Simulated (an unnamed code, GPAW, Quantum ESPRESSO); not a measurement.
# Angle-resolved view of the (111) face of fcc Al (6-atom slab), part 4 of 8

How far below the vacuum do the levels of the (111) face of fcc Al (6-atom slab) lie, and where along the normal do they sit?

Measurements to set the runs against:
- Work function, clean Al(111): 4.24 eV (quoted literature experimental value). Quoted in “Microstructure, Corrosion and Mechanical Properties of TiC Particles/Al-5Mg Composite Fillers for Tungsten Arc Welding of 5083 Aluminum Alloy”, 2019, pmc:6766326.

unnamed code, Quantum ESPRESSO 7.5 and GPAW 26.7.0; DFT, PBE, plane-wave PAW, default files, scalar-relativistic (the session's first sound run).

So far, work function, upper face (eV): step 3 (relaxing the atoms) 4.09; step 4 (layer-resolved bands, DOS and potential) 4.05.

## 5. With PBEsol

This step: DFT, PBEsol, plane-wave PAW, default files, scalar-relativistic (unnamed code).

The run is repeated with PBEsol on the same cell, to see how much the levels hang on the functional.

File input.yaml:

```yaml
crystal:
  lattice:
    - [2.8635066922, 0.0, 0.0]
    - [1.4317533461, 2.4798695393, 0.0]
    - [0.0, 0.0, 24.6902171181]
  atoms:
    - { symbol: Al, position: [0.0, 0.0, 0.736681396] }
    - { symbol: Al, position: [0.3333333333, 0.3333333333, 0.641101815] }
    - { symbol: Al, position: [0.6666666667, 0.6666666667, 0.547347567] }
    - { symbol: Al, position: [0.0, 0.0, 0.452652433] }
    - { symbol: Al, position: [0.3333333333, 0.3333333333, 0.358898185] }
    - { symbol: Al, position: [0.6666666667, 0.6666666667, 0.263318604] }
kpoints:
  mp_grid: { grid: [18, 18, 1] }
scf:
  occupations: { method: fermi_dirac, width: 0.05 }
  n_extra_bands: 8
hamiltonian:
  xc: pbesol
  pseudopotentials: { kind: paw }
output:
  forces: true
  write_potential: true
  volumetric_format: []
  eigenstates:
    kpoints:
      - [-0.33333333, 0.33333333, 0.0]
      - [-0.36666667, 0.31666667, 0.0]
      - [-0.4, 0.3, 0.0]
      - [-0.43333333, 0.28333333, 0.0]
      - [-0.46666667, 0.26666667, 0.0]
      - [0.5, 0.25, 0.0]
      # [... 40 more points ...]
      - [-0.36666667, 0.26666667, 0.0]
      - [-0.35, 0.3, 0.0]
    e_range: [-8.0, 4.0]
    unfold:
      supercell_matrix: [[1, 0, 0], [0, 1, 0], [0, 0, 1]]
      layers:
        axis: 3
        edges: [0.101255, 0.405305, 0.428979, 0.571021, 0.594695, 0.898745]
```

Run with:

```sh
> dft run input.yaml --threads 8 --pin off --max-ram 14336MiB --backend cpu --events-out ev --progress --plain --runs-dir out
```

Numbers of over 12 decimals in the logs are rounded to 6 here.

The log of the run:

```text
[...]
Crystal: 6 atoms, lattice volume = 175.328 Å³
Basis set: ecut = 420 eV, 3443 PW (Γ), exchange–correlation on 40×40×360 points (8 copies of the dense FFT grid, shifted against one another)
Bands: 17, of which v1, the nominal top of the filled ones, is band 9 counted from 1 (8 counted from 0)
Symmetry: 12 space group operations
[...]
k-points: 37 of 324
[...]
SCF iter   1: F=—  HF=-3146.424486 eV  |F-HF|=—  |Δ(HF+E_count)|=         —  Δρ=1.28e-3  dr2=5.03e-2  ethr=1.77e-3  ⟨swp⟩=9.2  Hψ=4749  notcnv=0  defer=8
[...]
SCF iter   6: F=-3146.423427 eV  HF=-3146.423427 eV  |F-HF|=2.70e-9  |Δ(HF+E_count)|=   1.04e-7  Δρ=1.34e-6  dr2=6.58e-9  ethr=5.56e-10  ⟨swp⟩=18.2  Hψ=5435  notcnv=0
SCF 1 converged in 6 iterations: F = -3146.423427 eV  dr2 = 6.58e-9
[...]
SCF converged after 6 iterations
Free energy (F): -3146.423427 eV
[...]
Internal energy: -3146.401091 eV  (E = F + TS)
E sigma→0 (E₀):  -3146.412259 eV
Entropy (-TS):   -0.022336 eV (-3.723 meV/atom)
Fermi energy:    2.711320 eV
[...]
--- Forces (eV/Å), atoms counted from 1 ---
  atom   1  Al    -0.00000000     0.00000000    -0.08338505
  atom   2  Al     0.00000000     0.00000000     0.03654675
  atom   3  Al     0.00000000    -0.00000000    -0.00930336
  atom   4  Al     0.00000000     0.00000000     0.00930336
  atom   5  Al    -0.00000000    -0.00000000    -0.03654675
  atom   6  Al    -0.00000000    -0.00000000     0.08338505
  max |Σ_I F_I| component: 2.78e-17 eV/Å
--- Band table (eV; the first three rows and the last of 37) ---
  k-point 0: bands = [... 5 lower, -2.7059, -0.9833, 1.0979, 3.1699, 5.0835, 6.2316, 7.4126, 7.5803, ... 4 higher]
  k-point 1: bands = [... 5 lower, -2.6332, -0.9139, 1.1673, 3.2382, 5.1514, 6.3037, 7.4822, 7.6483, ... 4 higher]
  k-point 2: bands = [... 5 lower, -2.4155, -0.7058, 1.3749, 3.4417, 5.3518, 6.5178, 7.6854, 7.8443, ... 4 higher]
  k-point 36: bands = [... 5 lower, 0.1440, 0.6997, 0.8903, 0.8903, 1.3731, 2.0477, 2.0477, 3.4839, ... 4 higher]
```

The job ended after 1.8 s (8 threads of Arm Neoverse V2, shared host; peak memory 0.57 GiB).

This step gave:

```yaml
free_energy: -3146.4234 eV
energy_at_zero_smearing: -3146.4123 eV
smearing_term_ts: 0.02234 eV
fermi_energy: 2.711 eV
work_function_upper_face: 4.103 eV
work_function_lower_face: 4.103 eV
```

A(k,E), total over k along the path and E. Zero: Fermi level.

Values in eV⁻¹, 12 rows by 16 columns, each cell a mean:
```
1.39 1.69 2.60 1.62 0.35 0.13 0.28 0.19 0.12 1.06 1.28 1.19 1.48 2.11 2.12 2.06
2.34 2.70 2.52 0.26 0.79 0.78 0.24 0.47 1.00 0.64 1.69 1.00 0.96 0.87 1.83 1.99
1.12 2.24 2.03 0.90 0.11 0.38 0.92 0.68 0.13 0.43 1.46 1.44 1.59 1.56 1.52 1.11
2.37 2.76 1.14 0.25 0.90 0.15 0.08 0.10 0.55 0.75 0.98 1.54 0.99 1.21 2.57 2.35
3.25 2.84 0.61 0.60 0.22 0.99 1.03 1.03 0.60 0.15 1.08 1.49 1.52 1.24 1.04 3.24
4.05 0.95 0.71 0.58 0.43 0.09 0.12 0.10 0.12 0.86 0.50 1.67 1.30 1.53 1.74 3.46
2.64 0.94 0.54 0.63 0.73 0.84 0.28 0.55 1.00 0.33 0.74 1.38 1.76 1.92 2.42 3.48
0.96 0.97 0.71 0.57 0.43 0.33 0.88 0.61 0.17 0.85 0.48 1.07 2.46 2.58 3.21 1.13
0.44 1.27 0.76 0.63 0.74 0.77 0.22 0.45 1.00 0.33 0.75 0.97 2.93 3.03 1.10 0.11
0.06 1.27 0.91 0.66 0.42 0.40 0.95 0.71 0.17 0.85 0.75 1.13 0.75 0.22 0.09 0.05
0.03 0.55 1.17 0.82 0.77 0.72 0.20 0.41 1.00 0.54 0.94 1.40 0.16 0.06 0.04 0.03
0.02 0.09 1.34 0.94 0.74 0.41 0.95 0.74 0.37 0.92 1.15 0.68 0.04 0.03 0.02 0.02
```
Columns: k along the path (Å⁻¹) from 0 to 3.46; rows upwards: E (eV) from -7.7 to 2.24.

Peaks of A(k,E) at the labelled points: for each region the eleven nearest the zero at most, each over 6 % of that point's highest, and the highest may be left out; weight and spread sum the levels within three half widths or 0.3 eV, so near peaks share levels. Peaks of the spectral function, the first 40 of 64 rows:

```
point  weight on  E (eV)  A (1/eV)  weight near the peak  rms spread of levels (eV)
    K      total   -3.14     9.959                     3                      0.006
    K      total   -2.68     8.347                     3                      0.058
    K      total   -1.82     7.437                     3                       0.09
    K      total   -1.34     3.761                     1                          0
    K      total   -0.66     6.578                     2                          0
    K      total    0.78      6.82                     3                      0.128
    K      total    1.04     4.045                     3                      0.128
    K        top   -3.14     2.118                  0.61                      0.005
    K        top   -2.68     3.349                 1.231                      0.057
    K        top      -2     1.887                  1.01                      0.094
    K        top   -1.82      2.32                  1.01                      0.094
    K        top   -1.34     1.112                 0.288                          0
    K        top   -0.66     2.483                 0.759                          0
    K        top    0.78     2.535                 1.077                      0.125
    K        top    1.04     1.361                 1.077                      0.125
    K     middle   -3.14     4.457                 1.393                      0.006
    K     middle   -2.68     0.843                 0.248                      0.061
    K     middle   -1.82     2.675                 0.948                      0.073
    K     middle   -1.34     0.998                 0.265                          0
    K     middle   -0.66     0.871                 0.255                          0
    K     middle    0.78     1.362                 0.672                      0.134
    K     middle    1.04     1.073                 0.672                      0.134
    Γ      total    -7.1     3.176                     1                          0
    Γ      total   -5.42     3.206                     1                          0
    Γ      total    -3.7     3.198                     1                          0
    Γ      total   -1.62      3.19                     1                          0
    Γ      total    0.46     3.205                     1                          0
    Γ        top    -7.1     1.187                 0.374                          0
    Γ        top   -5.42     1.114                 0.347                          0
    Γ        top    -3.7     1.133                 0.354                          0
    Γ        top   -1.62     1.196                 0.375                          0
    Γ        top    0.46     1.174                 0.366                          0
    Γ     middle    -7.1     0.659                 0.207                          0
    Γ     middle   -5.42     0.821                 0.256                          0
    Γ     middle    -3.7     0.546                  0.17                          0
    Γ     middle   -1.62     0.756                 0.237                          0
    Γ     middle    0.46     0.585                 0.183                          0
    M      total   -5.04     6.616                     2                      0.004
    M      total   -4.54     6.234                     2                       0.03
    M      total   -3.74     5.257                     2                      0.051
```

The planar mean, electrostatic potential oscillates, so the rows of the table below give means over windows of 2.33 Å about each position, cut where the curve ends. Its maxima inside the range that stand out by 2 % of the span (Å: eV): 7.7: -0.274, 10.0: -0.506, 12.3: -0.404, 14.7: -0.506, 17.0: -0.274. Its minima: 6.4: -7.29, 8.9: -7.39, 11.1: -7.37, 13.6: -7.37, 15.8: -7.39, 18.2: -7.29.

From the Fermi level. Table of planar mean, electrostatic potential by z; means over each step:

z (Å), planar mean, electrostatic potential (eV) and a bar from the least value:
```
     1.17       4.10 ##############################
     3.50       4.02 ##############################
     5.83      -2.78 ######
     8.16      -4.48 #
    10.48      -4.63 
    12.82      -4.56 
    15.14      -4.64 
    17.48      -4.45 #
    19.80       1.62 #####################
    22.13       4.10 ##############################
    24.46       4.10 ##############################
```

Levels are drawn here with a half width of 0.1 eV, so heights of A(k,E) don't compare between steps with other widths.

The two runs compared:

```
                      quantity  this run  base run  difference
work function, upper face (eV)    4.1034     4.046      0.0574
work function, lower face (eV)    4.1034     4.046      0.0574
```

The two runs differ clearly in the work function, upper face: 4.10 eV against 4.05 eV.

(Continued in part 5 of 8.)

[Logs are printed without paths, hosts, clocks, repeated set-up lines and the standing remarks that a program may print on its own settings, such as how far it seeks lower states.]

[Hosts, paths, dates, database ids (printed as entryN), source tags and the programs' standing remarks are cut or masked in the printed files.]

[Maps of the electrostatic potential energy from the unnamed code leave out the sawtooth potential of an applied field or a dipole correction, so their vacuum need not be flat; work functions include it.]
